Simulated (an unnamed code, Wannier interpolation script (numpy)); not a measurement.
# NbRu: Hall response at cheaper and tighter settings, part 2 of 2

Cheaper and tighter settings are run for NbRu. Which results move, and what do they cost?

unnamed code; PBE, plane waves, spinors with spin–orbit coupling; Wannier interpolation.

So far. Step 8 (The state with spin–orbit coupling, the unnamed code): Against the run before, the free energy moves by 8.8 meV an atom.

### Step 9. The Wannier set

Level of this step: PBE plane-wave DFT on spinors with spin-orbit coupling, PAW potentials; Wannier functions (unnamed code).

The Wannier step is made anew for this run.

Trial orbitals: Nb 5s, Nb 5p, Nb 4d, Ru 5s, Ru 5p and Ru 4d (36 spinor functions). The windows are counted from the Fermi energy of the run before: outer to 40.5 eV above it, frozen to 4.0 eV.

input.yaml reads:

```yaml
crystal:
  lattice:
    - [3.0, 0.0, 0.0]
    - [0.0, 3.0, 0.0]
    - [0.0, 0.0, 3.38]
  atoms:
    - { symbol: Nb, position: [0.0, 0.0, 0.0] }
    - { symbol: Ru, position: [0.5, 0.5, 0.5] }
kpoints:
  mp_grid: { grid: [9, 9, 8] }
scf:
  occupations: { method: fermi_dirac, width: 0.05 }
  n_extra_bands: 25
  max_iter: 120
hamiltonian:
  xc: pbe
magnetization:
  noncollinear: true
  spin_orbit: true
checkpoint:
  read: ck
output:
  wannier:
    kmesh: [6, 6, 5]
    projections:
      - { species: Nb, l: s, shell: 5 }
      - { species: Nb, l: p, shell: 5 }
      - { species: Nb, l: d, shell: 4 }
      - { species: Ru, l: s, shell: 5 }
      - { species: Ru, l: p, shell: 5 }
      - { species: Ru, l: d, shell: 4 }
    seedname: w
    disentanglement: { window: [14.07, 62.24], frozen_window: [14.07, 25.71] }
```

Run with:

```
> dft run input.yaml --threads 2 --pin off --max-ram 5120MiB --backend cpu --events-out ev --progress --plain --runs-dir out
```

Numbers of over 12 decimals in the logs are rounded to 6 here.

What it wrote:

```text
[...]
Crystal: 2 atoms, lattice volume = 30.420 Å³
Basis set: ecut = 420 eV, 595 PW (Γ)
Bands: 54, of which v1, the nominal top of the filled ones, is band 29 counted from 1 (28 counted from 0)
Symmetry: 16 space group operations + 16 with time reversal
[...]
k-points: 75 of 648
Projection manifold: j_resolved (fully-relativistic pseudo-atomic orbitals)
[...]
k-point 0: bands = [... 25 lower, 19.3778, 20.3525, 20.3525, 21.9660, 21.9660, 23.4334, 23.4334, 25.5111, ... 21 higher]
  k-point 1: bands = [... 25 lower, 19.4413, 20.4329, 20.4329, 21.6229, 21.6229, 23.3814, 23.3814, 25.0072, ... 21 higher]
  k-point 2: bands = [... 25 lower, 19.6344, 20.6041, 20.6041, 20.8075, 20.8075, 23.1178, 23.1178, 23.7747, ... 21 higher]
  k-point 74: bands = [... 25 lower, 19.0627, 19.1772, 19.1772, 21.3930, 21.3930, 22.3408, 22.3408, 24.8440, ... 21 higher]
[key lines of the parts left out:]
SCF converged after 3 iterations
Magnetization: |M| = 0.0000 μB,  M = (+0.0000, +0.0000, +0.0000) μB
Free energy (F): -10433.871569 eV
Fermi energy:    21.710454 eV
```

The job ended after 69 s (2 threads of Arm Neoverse V1, shared host; peak memory 1.2 GiB; 2.2 min of CPU time).

The run warns that some states missed the solver's threshold; the test on the path below shows whether that reached the model.

The run wrote the overlaps, projections and energies for the next step.

### Step 10. Sums over the zone

The script again builds its own model from the overlaps and sums it.

berry.in reads:

```
seed = w
model = projections
fermi_energy = 21.71045
temperature = 300
threads = 2
electrons = 13
meshes = 18 18 15  36 36 30  54 54 45
reduce_mesh = true
outer_window = 14.07 60.86
frozen_window = 14.07 25.71
subspace_iterations = 15
spread_steps = 150
start = atomic
broadening = 0.05
bands_file = bands.tsv
path = 0 0 0  0 0.5 0  0.5 0.5 0  0 0 0  0 0 0.5  0 0.5 0.5
check_window = 1.5
```

Run with:

```
> python berry.py berry.in
```

What it wrote:

```text
Wannier interpolation of Berry-phase quantities

 bands 88, functions 36, k-points 180 (6 6 5), neighbours 6
 states in the outer window: 62 to 70; frozen: 18 to 24
 subspace: Omega_I = 34.3757 A^2 after 15 iterations; least singular value of the projections 2.74e-02; spread descent 63 steps; share on the trial orbitals 0.9869
 total spread 55.4100 A^2
   n      centre (A)                     spread (A^2)
   1    0.0000    0.0000    0.0000     1.7923
   2    0.0000    0.0000    0.0000     1.7923
   3    0.0000    0.0000    0.0000     2.4791
   4    0.0000    0.0000    0.0000     2.4791
   5    0.0000    0.0000    0.0000     2.5059
   6    0.0000    0.0000    0.0000     2.5059
[...]
sums are averaged over 32 operations of the point group (16 with time reversal)
 Fermi level of the model for 13 electrons at 300 K: 21.7096 eV (-1 meV from the typed one)

 bands on the path within 1.5 eV of the Fermi level: miss against the run's own, r.m.s. 8.7 meV, largest 43 meV (860 levels)
 model ready after 29 s

 anomalous Hall conductivity at the Fermi level (S/cm)
   mesh            T = 0: yz          zx          xy    |  T: yz          zx          xy       seconds   points summed
   18   18   15          0.0         0.0         0.0  |         0.0         0.0         0.0       7.2      4860
   36   36   30          0.0         0.0         0.0  |         0.0         0.0         0.0      10.2      7200
   54   54   45          0.0         0.0         0.0  |         0.0         0.0         0.0      19.2     13500
 mesh 18 18 15: spin Hall z:xy x:yz y:zx      19.2      52.8      72.6; orbital    4315.5    3121.0    3302.8; Nernst   0.000   0.000   0.000
 mesh 36 36 30: spin Hall z:xy x:yz y:zx      71.3      22.8     101.0; orbital    4368.8    3053.9    3205.2; Nernst   0.000   0.000   0.000
 mesh 54 54 45: spin Hall z:xy x:yz y:zx      75.5      39.1      89.5; orbital    4407.2    3031.8    3191.5; Nernst   0.000   0.000   0.000
 largest part removed by the averaging on the shifted mesh 18 18 15 (noise of model and mesh): ahc 0, shc 6, ohc 215

 at the Fermi level, T = 300 K: states below 13.001, density of states 2.336 /eV a cell
[...]
plasma energies xx yy zz (eV):    7.275    7.275    7.247
[...]
spin Hall conductivity ((hbar/e) S/cm); rows current, columns field
   x         0.0        0.0        0.0
             0.0        0.0       39.1
             0.0      -89.5        0.0
   y         0.0        0.0      -39.1
             0.0        0.0        0.0
            89.5        0.0        0.0
   z         0.0       75.5        0.0
           -75.5        0.0        0.0
             0.0        0.0        0.0
 orbital (atom-centred) Hall conductivity ((hbar/e) S/cm); rows current, columns field
   x         0.0        0.0        0.0
             0.0        0.0     3031.8
             0.0    -3191.5        0.0
   y         0.0        0.0    -3031.8
             0.0        0.0        0.0
          3191.5        0.0        0.0
   z         0.0     4407.2        0.0
         -4407.2        0.0        0.0
             0.0        0.0        0.0
[...]
done after 66 s
```

Wall time 66 s (2 threads); peak memory 0.69 GiB.

The model follows the run's bands within 1.5 eV of the Fermi energy to 8.7 meV r.m.s. and 43 meV at worst, inside the 50 and 400 meV that were set as limits.

On the meshes from coarse to fine the spin Hall component z:xy at 300 K reads 19, 71 and 76 (hbar/e) S/cm. The last step changes it by about 6 %.

### Step 11. Trends

```tsv
run	spin Hall conductivity ((hbar/e) S/cm)	miss along the path near the Fermi energy, r.m.s. (eV)	core-minutes
420 eV, SCF 7×7×6, Wannier 5×5×4	48	0.0410	3.7
420 eV, SCF 9×9×8, Wannier 6×6×5	76	0.00874	5.2
```

The runs together, line x:yz. Table of spin Hall conductivity, x:yz by shift of the Fermi energy, zero at the neutral filling; values in (hbar/e) S/cm:

```tsv
shift of the Fermi energy (eV)	420 eV, SCF 7×7×6, Wannier 5×5×4	420 eV, SCF 9×9×8, Wannier 6×6×5
-1.50	10.3	13
-1.40	41.3	40.7
-1.30	63.6	59.2
-1.20	83.8	85.1
-1.10	143	145
-1.00	208	207
-0.90	194	182
-0.80	276	227
-0.65	612	349
-0.55	399	313
-0.45	238	226
-0.35	161	159
-0.25	130	113
-0.15	98.3	84.4
-0.05	88.1	66.1
0.00	73.1	39.1
0.05	64.4	28.6
0.15	47.4	-0.7
0.25	18.5	21.6
0.35	39.3	-6.5
0.45	-116	-214
0.55	-171	-178
0.65	-121	-114
0.80	66.7	-7
0.90	74.1	69.6
1.00	11.6	31.2
1.10	-87.7	-8.3
1.20	-160	-131
1.30	-152	-168
1.40	-129	-166
1.50	67	-70.6
```

### Step 12. What came out

```json
{
  "spin Hall conductivity z:xy, 420 eV, SCF 7×7×6, Wannier 5×5×4": "48 (hbar/e) S/cm, in doubt",
  "spin Hall conductivity z:xy, 420 eV, SCF 9×9×8, Wannier 6×6×5": "76 (hbar/e) S/cm, in doubt"
}
```

Runs whose values don't stand are left out. From the first to the last of the runs compared the spin Hall conductivity goes from 48 to 76 (hbar/e) S/cm, at 1.4 times the cost; the last two still differ by 28, so even the tightest is not shown to be converged. In doubt for 420 eV, SCF 7×7×6, Wannier 5×5×4: the spin Hall value (not converged in the mesh). In doubt for 420 eV, SCF 9×9×8, Wannier 6×6×5: the spin Hall value (not converged in the mesh). The key l_leaves_out is set in some of the runs alone, so the orbital Hall values in their logs rest on different operators. Only the intrinsic part is computed; wherever there are carriers, scattering adds side-jump and skew parts of either sign.

[Logs and program files are shortened in this print: banners, set-up blocks, solver, clock and traceback lines can be left out without a mark of their own.]

[Logs are printed without paths, hosts, clocks, repeated set-up lines and the standing remarks that a program may print on its own settings, such as how far it seeks lower states.]

[Hosts, paths, dates, database ids (printed as entryN), source tags and the programs' standing remarks are cut or masked in the printed files.]

[Where a cell is said to come from a database of computed structures, the database is the Materials Project.]

[Lattice constants of own cells that a recipe calls measured were typed without a cited source.]
